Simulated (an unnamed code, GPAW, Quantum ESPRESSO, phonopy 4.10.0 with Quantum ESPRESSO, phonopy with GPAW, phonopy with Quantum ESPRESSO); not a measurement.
# LaB6 (Pm-3m): zone-centre modes from displaced atoms

Wanted: relaxed cell and Γ modes of LaB6 (Pm-3m), from more than one program.

Main program and level: Quantum ESPRESSO 7.5; DFT LDA, scalar-relativistic, plane waves, JTH PAW pseudopotentials (first level).

**1. The structure**

It takes space group Pm-3m (No. 221, cubic). The conventional cell has a = 4.157 Å, b = 4.157 Å, c = 4.157 Å, α = 90.00°, β = 90.00°, γ = 90.00°. La has 24 B at 3.05 Å nearest. B has 6 B at 1.64 to 2.51 Å and 4 La at 3.05 Å nearest. Farther neighbours are not listed.

**2. A probe with smearing**

A cheap run with smearing and empty bands tells whether the crystal has a gap, which sets the smearing width and the k meshes later on.

This step: DFT LDA, scalar-relativistic, plane waves, PAW; PAW set soft_1 (unnamed code).

The input, input.yaml:

```yaml
crystal:
  lattice:
    - [4.157, 0.0, 0.0]
    - [0.0, 4.157, 0.0]
    - [0.0, 0.0, 4.157]
  atoms:
    - { symbol: La, position: [0.0, 0.0, 0.0] }
    - { symbol: B, position: [0.1975, 0.5, 0.5] }
    - { symbol: B, position: [0.5, 0.1975, 0.5] }
    - { symbol: B, position: [0.8025, 0.5, 0.5] }
    - { symbol: B, position: [0.5, 0.8025, 0.5] }
    - { symbol: B, position: [0.5, 0.5, 0.1975] }
    - { symbol: B, position: [0.5, 0.5, 0.8025] }
kpoints:
  mp_grid: { grid: [4, 4, 4] }
hamiltonian:
  xc: lda
  pseudopotentials: { kind: paw, paw: { folder: soft_1 }, xc_functional: pbe }
scf:
  occupations: { method: gaussian, width: 0.1 }
output:
  forces: true
  stress: true
  eigenvalues: true
```

Command:

```bash
$ dft run input.yaml --threads 4 --pin off --max-ram 9216MiB --backend cpu --events-out ev --progress --plain --runs-dir out
```

Numbers of over 12 decimals in the logs are rounded to 6 here.

Log:

```text
Engine: dft, aarch64-unknown-linux-gnu
Pseudopotentials: kind: paw
Pseudopotential: La, paw, valence charge 11, recommended cutoff 420 eV (normal), soft_1/La.paw
Pseudopotential: B, paw, valence charge 3, recommended cutoff 420 eV (normal), soft_1/B.paw
Functional definition: SPW92
  exchange = slater_x
  correlation = pw_c
Crystal: 7 atoms, lattice volume = 71.836 Å³
Basis set: ecut = 420 eV, 1365 PW (Γ)
Bands: 22, of which v1, the nominal top of the filled ones, is band 15 counted from 1 (14 counted from 0)
Symmetry: 48 space group operations
Space group: Pm-3m (ITA 221), of the structure as read, at distance tolerance 4.2e-5 Å
k-points: 10 of 64
Non-local potential: La, projectors of the file, l = 0: 3, l = 1: 2, l = 2: 2, l = 3: 3
Non-local potential: B, projectors of the file, l = 0: 2, l = 1: 2, l = 2: 1
PAW form: soft (Blöchl's): semilocal exchange-correlation on the pseudo side does not see the compensation charge
[...]
atom   2  B      0.68908386     0.00000000    -0.00000000
  atom   3  B     -0.00000000     0.68908386     0.00000000
  atom   4  B     -0.68908386    -0.00000000     0.00000000
  atom   5  B      0.00000000    -0.68908386     0.00000000
  atom   6  B     -0.00000000    -0.00000000     0.68908386
  atom   7  B     -0.00000000    -0.00000000    -0.68908386
  max |Σ_I F_I| component: 8.38e-18 eV/Å
--- Stress (GPa, compression-positive) ---
       -7.851498      -0.000000       0.000000
        0.000000      -7.851498       0.000000
        0.000000       0.000000      -7.851498
  P = ⅓ Tr σ = -7.8515 GPa (-78.515 kbar)
--- Band table (eV; the first three rows and the last of 10) ---
  k-point 0: bands = [... 11 lower, 10.0382, 10.0382, 10.0382, 11.9393, 11.9393, 11.9393, 13.2755, 13.2755, ... 2 higher]
  k-point 1: bands = [... 11 lower, 8.9561, 8.9561, 10.2180, 10.2927, 13.0411, 13.0411, 13.3136, 13.6614, ... 2 higher]
  k-point 2: bands = [... 11 lower, 8.4045, 8.5938, 9.2811, 10.4258, 13.2131, 13.3678, 13.3678, 13.6523, ... 2 higher]
  k-point 9: bands = [... 11 lower, 9.4182, 9.4182, 9.4182, 13.2547, 13.4837, 13.4837, 13.4837, 13.5076, ... 2 higher]
[key lines of the parts left out:]
SCF converged after 8 iterations
Free energy (F): -6978.806608 eV
Fermi energy:    11.769171 eV
```

Elapsed: 0.69 s, on 4 threads of Arm Neoverse V1, shared host; peak memory 0.33 GiB.

Worked out from the results:

```yaml
pressure: -7.851 GPa
volume_per_atom: 10.26 Å³
gap_on_the_k_mesh: 0 eV
```

No gap opens on this mesh, so smearing is kept; the start stands at -7.9 GPa.

**3. The level's own cell, Quantum ESPRESSO LDA**

A level has its own equilibrium cell, which is sought here; levels that aren't relaxed below take the first one's cell. Plane waves with JTH PAW potentials: the basis doesn't move with the atoms and converges with the cutoff.

This step: DFT LDA, scalar-relativistic, plane waves, JTH PAW pseudopotentials (Quantum ESPRESSO 7.5).

The input, relax.py:

```python
import os
import numpy as np
from ase.io import read, write
from ase.calculators.espresso import Espresso, EspressoProfile
from ase.constraints import FixSymmetry
from ase.optimize import BFGS
from ase.filters import FrechetCellFilter

def calculator(label):
    return Espresso(profile=EspressoProfile(command='mpirun -n 4 pw.x -nk 4', pseudo_dir=os.path.abspath('pseudo')), directory=label,
                    pseudopotentials={'La': 'La.upf', 'B': 'B.upf'}, kpts=(8, 8, 8),
                    input_data=dict(ecutwfc=54.0, ecutrho=270.0, occupations='smearing', smearing='fd', degauss=0.00735, conv_thr=1e-10,
                                    mixing_beta=0.7, electron_maxstep=200, tprnfor=True, tstress=True))

atoms = read('POSCAR')
atoms.set_constraint(FixSymmetry(atoms, symprec=1e-3))
atoms.calc = calculator('relax')
opt = BFGS(FrechetCellFilter(atoms), trajectory='relax.traj')
if not opt.run(fmax=0.002, steps=80):
    raise RuntimeError('relaxation not converged')
print('cell', atoms.cell.cellpar().round(4), 'volume per atom', round(atoms.get_volume() / len(atoms), 4))
```

The input, POSCAR:

```
La B 
 1.0000000000000000
     4.1570000000000000    0.0000000000000000    0.0000000000000000
     0.0000000000000000    4.1570000000000000    0.0000000000000000
     0.0000000000000000    0.0000000000000000    4.1570000000000000
 La  B  
   1   6
Direct
  0.0000000000000000  0.0000000000000000  0.0000000000000000
  0.1975000000000000  0.5000000000000000  0.5000000000000000
  0.5000000000000000  0.1975000000000000  0.5000000000000000
  0.8025000000000001  0.5000000000000000  0.5000000000000000
  0.5000000000000000  0.8025000000000001  0.5000000000000000
  0.5000000000000000  0.5000000000000000  0.1975000000000000
  0.5000000000000000  0.5000000000000000  0.8025000000000001
```

Command:

```bash
$ python relax.py
```

Log:

```text
[clock times left out]
Step          Energy          fmax
BFGS:    0    -6958.691719        0.750342
BFGS:    1    -6958.728800        0.440759
BFGS:    2    -6958.740185        0.383871
BFGS:    3    -6958.760588        0.362859
BFGS:    4    -6958.779824        0.365126
BFGS:    5    -6958.787995        0.139743
BFGS:    6    -6958.788860        0.017857
BFGS:    7    -6958.788893        0.000867
cell [ 4.0992  4.0992  4.0992 90.     90.     90.    ] volume per atom 9.8404
```

Relaxation path:

```csv
step,energy less that of the first step (eV),largest force (eV/Å),volume (Å³)
1,0.0000,0.7503,71.84
2,-0.0371,0.0878,71.62
3,-0.0485,0.1332,71.32
4,-0.0689,0.3651,70.52
5,-0.0881,0.3692,69.48
6,-0.0963,0.1417,68.86
7,-0.0971,0.0181,68.84
8,-0.0972,0.0002,68.88
```

```csv
"conventional cell, symmetrised",before,after,change
a (Å),4.157,4.099,-1.4 %
b (Å),4.157,4.099,-1.4 %
c (Å),4.157,4.099,-1.4 %
volume (Å³/atom),10.26,9.84,-4.1 %
```

Final coordinates:

```
CELL_PARAMETERS angstrom
4.09925 0.00000 0.00000
0.00000 4.09925 0.00000
0.00000 0.00000 4.09925
ATOMIC_POSITIONS crystal
La 0.00000 0.00000 0.00000
B 0.19986 0.50000 0.50000
B 0.50000 0.19986 0.50000
B 0.80014 0.50000 0.50000
B 0.50000 0.80014 0.50000
B 0.50000 0.50000 0.19986
B 0.50000 0.50000 0.80014
```

Numbers from this step:

```
volume per atom : 9.840 Å³
```

The cutoff is raised for this step, since the stress converges more slowly than the forces and a low one would shrink the cell.

**4. Forces on displaced atoms, Quantum ESPRESSO LDA (own cell)**

At the zone centre all cells move alike, so single atoms of the unit cell are moved, by 0.02 Å along the few directions that symmetry leaves unlike.

The input, forces.py:

```python
import os
import numpy as np
from ase.io import read, write
from ase.calculators.espresso import Espresso, EspressoProfile
from glob import glob

def calculator(label):
    return Espresso(profile=EspressoProfile(command='mpirun -n 4 pw.x -nk 4', pseudo_dir=os.path.abspath('pseudo')), directory=label,
                    pseudopotentials={'La': 'La.upf', 'B': 'B.upf'}, kpts=(8, 8, 8),
                    input_data=dict(ecutwfc=40.0, ecutrho=200.0, occupations='smearing', smearing='fd', degauss=0.00735, conv_thr=1e-10,
                                    mixing_beta=0.7, electron_maxstep=200, tprnfor=True, tstress=False))

forces = []
for name in sorted(glob('POSCAR-*')):
    atoms = read(name, format='vasp')
    atoms.calc = calculator(name.replace('POSCAR', 'disp'))
    forces.append(atoms.get_forces())
    print(name, 'energy', round(atoms.get_potential_energy(), 6), 'eV  largest force', round(float(abs(forces[-1]).max()), 5), 'eV/A', flush=True)
np.save('forces.npy', np.array(forces))
```

The input, POSCAR:

```
La B 
 1.0000000000000000
     4.0992481000000014    0.0000000000000000    0.0000000000000000
     0.0000000000000000    4.0992481000000014    0.0000000000000000
     0.0000000000000000    0.0000000000000000    4.0992481000000014
 La  B  
   1   6
Direct
  0.0000000000000000  0.0000000000000000  0.0000000000000000
  0.1998638000000000  0.5000000000000000  0.5000000000000000
  0.5000000000000000  0.1998638000000000  0.5000000000000000
  0.8001362000000000  0.5000000000000000  0.5000000000000000
  0.5000000000000000  0.8001362000000000  0.5000000000000000
  0.5000000000000000  0.5000000000000000  0.1998638000000000
  0.5000000000000000  0.5000000000000000  0.8001362000000000
```

The input, displace.py:

```python
import phonopy
from phonopy.interface.calculator import read_crystal_structure, write_supercells_with_displacements

cell, info = read_crystal_structure('POSCAR', interface_mode='vasp')
ph = phonopy.Phonopy(cell, supercell_matrix=[1, 1, 1], primitive_matrix='P')
ph.generate_displacements(distance=0.02)
write_supercells_with_displacements('vasp', ph.supercell, ph.supercells_with_displacements)
ph.save('phonopy_disp.yaml')
print(len(ph.supercells_with_displacements), 'displaced supercells of', len(ph.supercell), 'atoms')
```

Command:

```bash
$ python displace.py
$ python forces.py
```

Log:

```text
POSCAR-001 energy -6958.771212 eV  largest force 0.12382 eV/A
POSCAR-002 energy -6958.767128 eV  largest force 0.55104 eV/A
POSCAR-003 energy -6958.767162 eV  largest force 0.55263 eV/A
```

The largest force components lie between 0.12 and 0.55 eV/Å. The forces are taken at 40 Ry, well under the cutoff of the relaxation, so they carry a larger basis error.

**5. Force constants by phonopy, Quantum ESPRESSO LDA (own cell)**

Forces over shifts give the constants, symmetry fills in the rest, and the drift of the forces is removed so that the acoustic modes vanish at Γ.

The input, phonons.py:

```python
import numpy as np
import phonopy

ph = phonopy.load('phonopy_disp.yaml', produce_fc=False, is_nac=False)
f = np.load('forces.npy')
ph.forces = f - f.mean(axis=1, keepdims=True)
ph.produce_force_constants()
ph.symmetrize_force_constants()
ph.run_qpoints([[0, 0, 0]])
print('THz', np.round(ph.qpoints.frequencies[0], 3))
ph.set_irreps([0, 0, 0], degeneracy_tolerance=0.05)
ph.show_irreps()
```

Command:

```bash
$ python phonons.py
```

Log:

```text
THz [ 0.     0.     0.     5.83   5.83   5.83  15.903 15.903 15.903 17.28
 17.28  17.28  21.543 21.543 21.543 26.181 26.181 26.181 34.576 34.576
 39.203]

-------------------------------
  Irreducible representations
-------------------------------
q-point: [0. 0. 0.]
Point group: m-3m
Point group at q-point: m-3m

Original rotation matrices:

     1         2         3         4         5         6
 --------  --------  --------  --------  --------  --------
  1  0  0  -1  0  0   0 -1  0   0  1  0  -1  0  0   1  0  0
  0  1  0   0 -1  0   1  0  0  -1  0  0   0 -1  0   0  1  0
  0  0  1   0  0 -1   0  0  1   0  0 -1   0  0  1   0  0 -1

     7         8         9        10        11        12
 --------  --------  --------  --------  --------  --------
  0  1  0   0 -1  0   1  0  0  -1  0  0   0 -1  0   0  1  0
 -1  0  0   1  0  0   0 -1  0   0  1  0  -1  0  0   1  0  0
  0  0  1   0  0 -1   0  0 -1   0  0  1   0  0 -1   0  0  1

    13        14        15        16        17        18
 --------  --------  --------  --------  --------  --------
 -1  0  0   1  0  0   0  1  0   0 -1  0   0  0  1   0  0 -1
  0  1  0   0 -1  0   1  0  0  -1  0  0   1  0  0  -1  0  0
  0  0 -1   0  0  1   0  0 -1   0  0  1   0  1  0   0 -1  0

    19        20        21        22        23        24
 --------  --------  --------  --------  --------  --------
  0  0  1   0  0 -1   0  0  1   0  0 -1   0  0  1   0  0 -1
  0 -1  0   0  1  0  -1  0  0   1  0  0   0  1  0   0 -1  0
  1  0  0  -1  0  0   0 -1  0   0  1  0  -1  0  0   1  0  0

    25        26        27        28        29        30
 --------  --------  --------  --------  --------  --------
  0  0 -1   0  0  1   0  0 -1   0  0  1   0  0 -1   0  0  1
  1  0  0  -1  0  0   0 -1  0   0  1  0  -1  0  0   1  0  0
  0 -1  0   0  1  0  -1  0  0   1  0  0   0  1  0   0 -1  0

    31        32        33        34        35        36
 --------  --------  --------  --------  --------  --------
  0  0 -1   0  0  1   0  1  0   0 -1  0   1  0  0  -1  0  0
[...]
37        38        39        40        41        42
 --------  --------  --------  --------  --------  --------
[...]
43        44        45        46        47        48
 --------  --------  --------  --------  --------  --------
[...]
Transformation matrix:

 1.000  0.000  0.000
 0.000  1.000  0.000
 0.000  0.000  1.000

Rotation matrices after transformation matrix:

     E         i        C4        S4       C4^2       sgh
 --------  --------  --------  --------  --------  --------
[...]
C4        S4       C4^2       sgh       C2        sgd
 --------  --------  --------  --------  --------  --------
[...]
C4^2       sgh       C2        sgd       C3        S6
 --------  --------  --------  --------  --------  --------
[...]
C2        sgd       C3        S6        C4        S4
 --------  --------  --------  --------  --------  --------
[...]
C3        S6        C2        sgd       C3        S6
 --------  --------  --------  --------  --------  --------
[...]
C4        S4        C3        S6        C4        S4
 --------  --------  --------  --------  --------  --------
[...]
0  1  0   0 -1  0   0  0  1   0  0 -1   0  0  1   0  0 -1
  1  0  0  -1  0  0   1  0  0  -1  0  0   0 -1  0   0  1  0

    C3        S6        C2        sgd       C3        S6
 --------  --------  --------  --------  --------  --------
  0 -1  0   0  1  0  -1  0  0   1  0  0   0 -1  0   0  1  0
  0  0  1   0  0 -1   0  0  1   0  0 -1   0  0 -1   0  0  1
 -1  0  0   1  0  0   0  1  0   0 -1  0   1  0  0  -1  0  0

    C2        sgd       C3        S6        C4        S4
 --------  --------  --------  --------  --------  --------
 -1  0  0   1  0  0   0  1  0   0 -1  0   1  0  0  -1  0  0
  0  0 -1   0  0  1   0  0 -1   0  0  1   0  0 -1   0  0  1
  0 -1  0   0  1  0  -1  0  0   1  0  0   0  1  0   0 -1  0

Character table:

  1 (  -0.000): T1u
    ( 3,   0.0) ( 3, 180.0) ( 1,   0.0) ( 1, 180.0) ( 1, 180.0) ( 1,   0.0)
    ( 1,   0.0) ( 1, 180.0) ( 1, 180.0) ( 1,   0.0) ( 1, 180.0) ( 1,   0.0)
    ( 1, 180.0) ( 1,   0.0) ( 1, 180.0) ( 1,   0.0) ( 0,   0.0) ( 0,   0.0)
    ( 1, 180.0) ( 1,   0.0) ( 0,   0.0) ( 0,   0.0) ( 1,   0.0) ( 1, 180.0)
    ( 0,   0.0) ( 0,   0.0) ( 1, 180.0) ( 1,   0.0) ( 0,   0.0) ( 0,   0.0)
    ( 1,   0.0) ( 1, 180.0) ( 0,   0.0) ( 0,   0.0) ( 1,   0.0) ( 1, 180.0)
    ( 0,   0.0) ( 0,   0.0) ( 1, 180.0) ( 1,   0.0) ( 0,   0.0) ( 0,   0.0)
    ( 1, 180.0) ( 1,   0.0) ( 0,   0.0) ( 0,   0.0) ( 1,   0.0) ( 1, 180.0)

  4 (   5.830): T1u
    ( 3,   0.0) ( 3, 180.0) ( 1,   0.0) ( 1, 180.0) ( 1, 180.0) ( 1,   0.0)
    ( 1,   0.0) ( 1, 180.0) ( 1, 180.0) ( 1,   0.0) ( 1, 180.0) ( 1,   0.0)
    ( 1, 180.0) ( 1,   0.0) ( 1, 180.0) ( 1,   0.0) ( 0,   0.0) ( 0,   0.0)
    ( 1, 180.0) ( 1,   0.0) ( 0,   0.0) ( 0,   0.0) ( 1,   0.0) ( 1, 180.0)
    ( 0,   0.0) ( 0,   0.0) ( 1, 180.0) ( 1,   0.0) ( 0,   0.0) ( 0,   0.0)
    ( 1,   0.0) ( 1, 180.0) ( 0,   0.0) ( 0,   0.0) ( 1,   0.0) ( 1, 180.0)
    ( 0,   0.0) ( 0,   0.0) ( 1, 180.0) ( 1,   0.0) ( 0,   0.0) ( 0,   0.0)
    ( 1, 180.0) ( 1,   0.0) ( 0,   0.0) ( 0,   0.0) ( 1,   0.0) ( 1, 180.0)

  7 (  15.903): T2u
[...]
10 (  17.280): T1g
[...]
13 (  21.543): T2g
[...]
16 (  26.181): T1u
[...]
19 (  34.576): Eg
[...]
21 (  39.203): A1g
    ( 1,   0.0) ( 1,   0.0) ( 1,   0.0) ( 1,   0.0) ( 1,   0.0) ( 1,   0.0)
    ( 1,   0.0) ( 1,   0.0) ( 1,   0.0) ( 1,   0.0) ( 1,   0.0) ( 1,   0.0)
    ( 1,   0.0) ( 1,   0.0) ( 1,   0.0) ( 1,   0.0) ( 1,   0.0) ( 1,   0.0)
    ( 1,   0.0) ( 1,   0.0) ( 1,   0.0) ( 1,   0.0) ( 1,   0.0) ( 1,   0.0)
    ( 1,   0.0) ( 1,   0.0) ( 1,   0.0) ( 1,   0.0) ( 1,   0.0) ( 1,   0.0)
    ( 1,   0.0) ( 1,   0.0) ( 1,   0.0) ( 1,   0.0) ( 1,   0.0) ( 1,   0.0)
    ( 1,   0.0) ( 1,   0.0) ( 1,   0.0) ( 1,   0.0) ( 1,   0.0) ( 1,   0.0)
    ( 1,   0.0) ( 1,   0.0) ( 1,   0.0) ( 1,   0.0) ( 1,   0.0) ( 1,   0.0)
```

Numbers from this step:

- highest optical zone-centre mode (no LO-TO term): 1308 cm⁻¹
- lowest optical zone-centre mode: 194.5 cm⁻¹

No LO-TO term; unit eigenvectors of the mass-weighted matrix. The modes at Γ (shares of kinetic energy by element, %):

```csv
mode,frequency (cm⁻¹),symmetry,La %,B %
1,0.0,T1u,68,32
2,0.0,T1u,68,32
3,0.0,T1u,68,32
4,194.5,T1u,32,68
5,194.5,T1u,32,68
6,194.5,T1u,32,68
7,530.5,T2u,0,100
8,530.5,T2u,0,100
9,530.5,T2u,0,100
10,576.4,T1g,0,100
11,576.4,T1g,0,100
12,576.4,T1g,0,100
13,718.6,T2g,0,100
14,718.6,T2g,0,100
15,718.6,T2g,0,100
16,873.3,T1u,0,100
17,873.3,T1u,0,100
18,873.3,T1u,0,100
19,1153.3,Eg,0,100
20,1153.3,Eg,0,100
21,1307.7,A1g,0,100
```

Displacements in mode 6 (194.5 cm⁻¹), the largest set to 1:
```
La1  0.00  0.45 -0.31
B2   0.00 -0.95  0.65
B3   0.00 -1.00  0.65
B4   0.00 -0.95  0.65
B5   0.00 -1.00  0.65
B6   0.00 -0.95  0.68
B7   0.00 -0.95  0.68
```

Displacements in mode 13 (718.6 cm⁻¹), the largest set to 1:
```
La1  0.00  0.00  0.00
B2   0.00  0.19 -0.08
B3   0.19  0.00  1.00
B4   0.00 -0.19  0.08
B5  -0.19  0.00 -1.00
B6  -0.08  1.00  0.00
B7   0.08 -1.00  0.00
```

The lowest optical mode at Γ lies at 194 cm⁻¹.

**6. The level's own cell, GPAW LDA**

A level has its own equilibrium cell, which is sought here; levels that aren't relaxed below take the first one's cell. Plane waves don't move with the atoms and converge with the cutoff; the PAW setups add fixed atomic parts.

This step: DFT LDA, scalar-relativistic, plane waves, GPAW PAW setups (GPAW 26.7.0).

The input, relax.py:

```python
import os
import numpy as np
from ase.io import read, write
from gpaw import GPAW, PW, FermiDirac
from ase.constraints import FixSymmetry
from ase.optimize import BFGS
from ase.filters import FrechetCellFilter

def calculator(label):
    return GPAW(mode=PW(850), xc='LDA', kpts={'size': (10, 10, 10), 'gamma': True}, occupations=FermiDirac(0.1),
                convergence={'forces': 1e-4, 'density': 1e-7}, maxiter=200, txt=label + '.txt')

atoms = read('POSCAR')
atoms.set_constraint(FixSymmetry(atoms, symprec=1e-3))
atoms.calc = calculator('relax')
opt = BFGS(FrechetCellFilter(atoms), trajectory='relax.traj')
if not opt.run(fmax=0.002, steps=80):
    raise RuntimeError('relaxation not converged')
print('cell', atoms.cell.cellpar().round(4), 'volume per atom', round(atoms.get_volume() / len(atoms), 4))
```

POSCAR is that of step 4.

Command:

```bash
$ mpirun -n 4 gpaw python relax.py
```

Log:

```text
[clock times left out]
Step          Energy          fmax
BFGS:    0      -54.264031        0.020781
BFGS:    1      -54.264048        0.010574
BFGS:    2      -54.264054        0.009436
BFGS:    3      -54.264025        0.008719
BFGS:    4      -54.263992        0.005669
BFGS:    5      -54.263971        0.001179
cell [ 4.0979  4.0979  4.0979 90.     90.     90.    ] volume per atom 9.8306
cell [ 4.0979  4.0979  4.0979 90.     90.     90.    ] volume per atom 9.8306
cell [ 4.0979  4.0979  4.0979 90.     90.     90.    ] volume per atom 9.8306
cell [ 4.0979  4.0979  4.0979 90.     90.     90.    ] volume per atom 9.8306
```

Little changed from the start: no atom moved by 0.005 Å and no cell edge by 0.1 %.

Numbers from this step:

```yaml
volume_per_atom: 9.831 Å³
```

Its volume is 0.1 % below that of the first level. The cutoff is raised for this step, since the stress converges more slowly than the forces and a low one would shrink the cell.

(Continued in part 2 of 2.)

[Host names and launcher messages were left out of these logs when they were recorded.]

[Logs are printed without paths, hosts, clocks, repeated set-up lines and the standing remarks that a program may print on its own settings, such as how far it seeks lower states.]

[Hosts, paths, dates, database ids (printed as entryN), source tags and the programs' standing remarks are cut or masked in the printed files.]
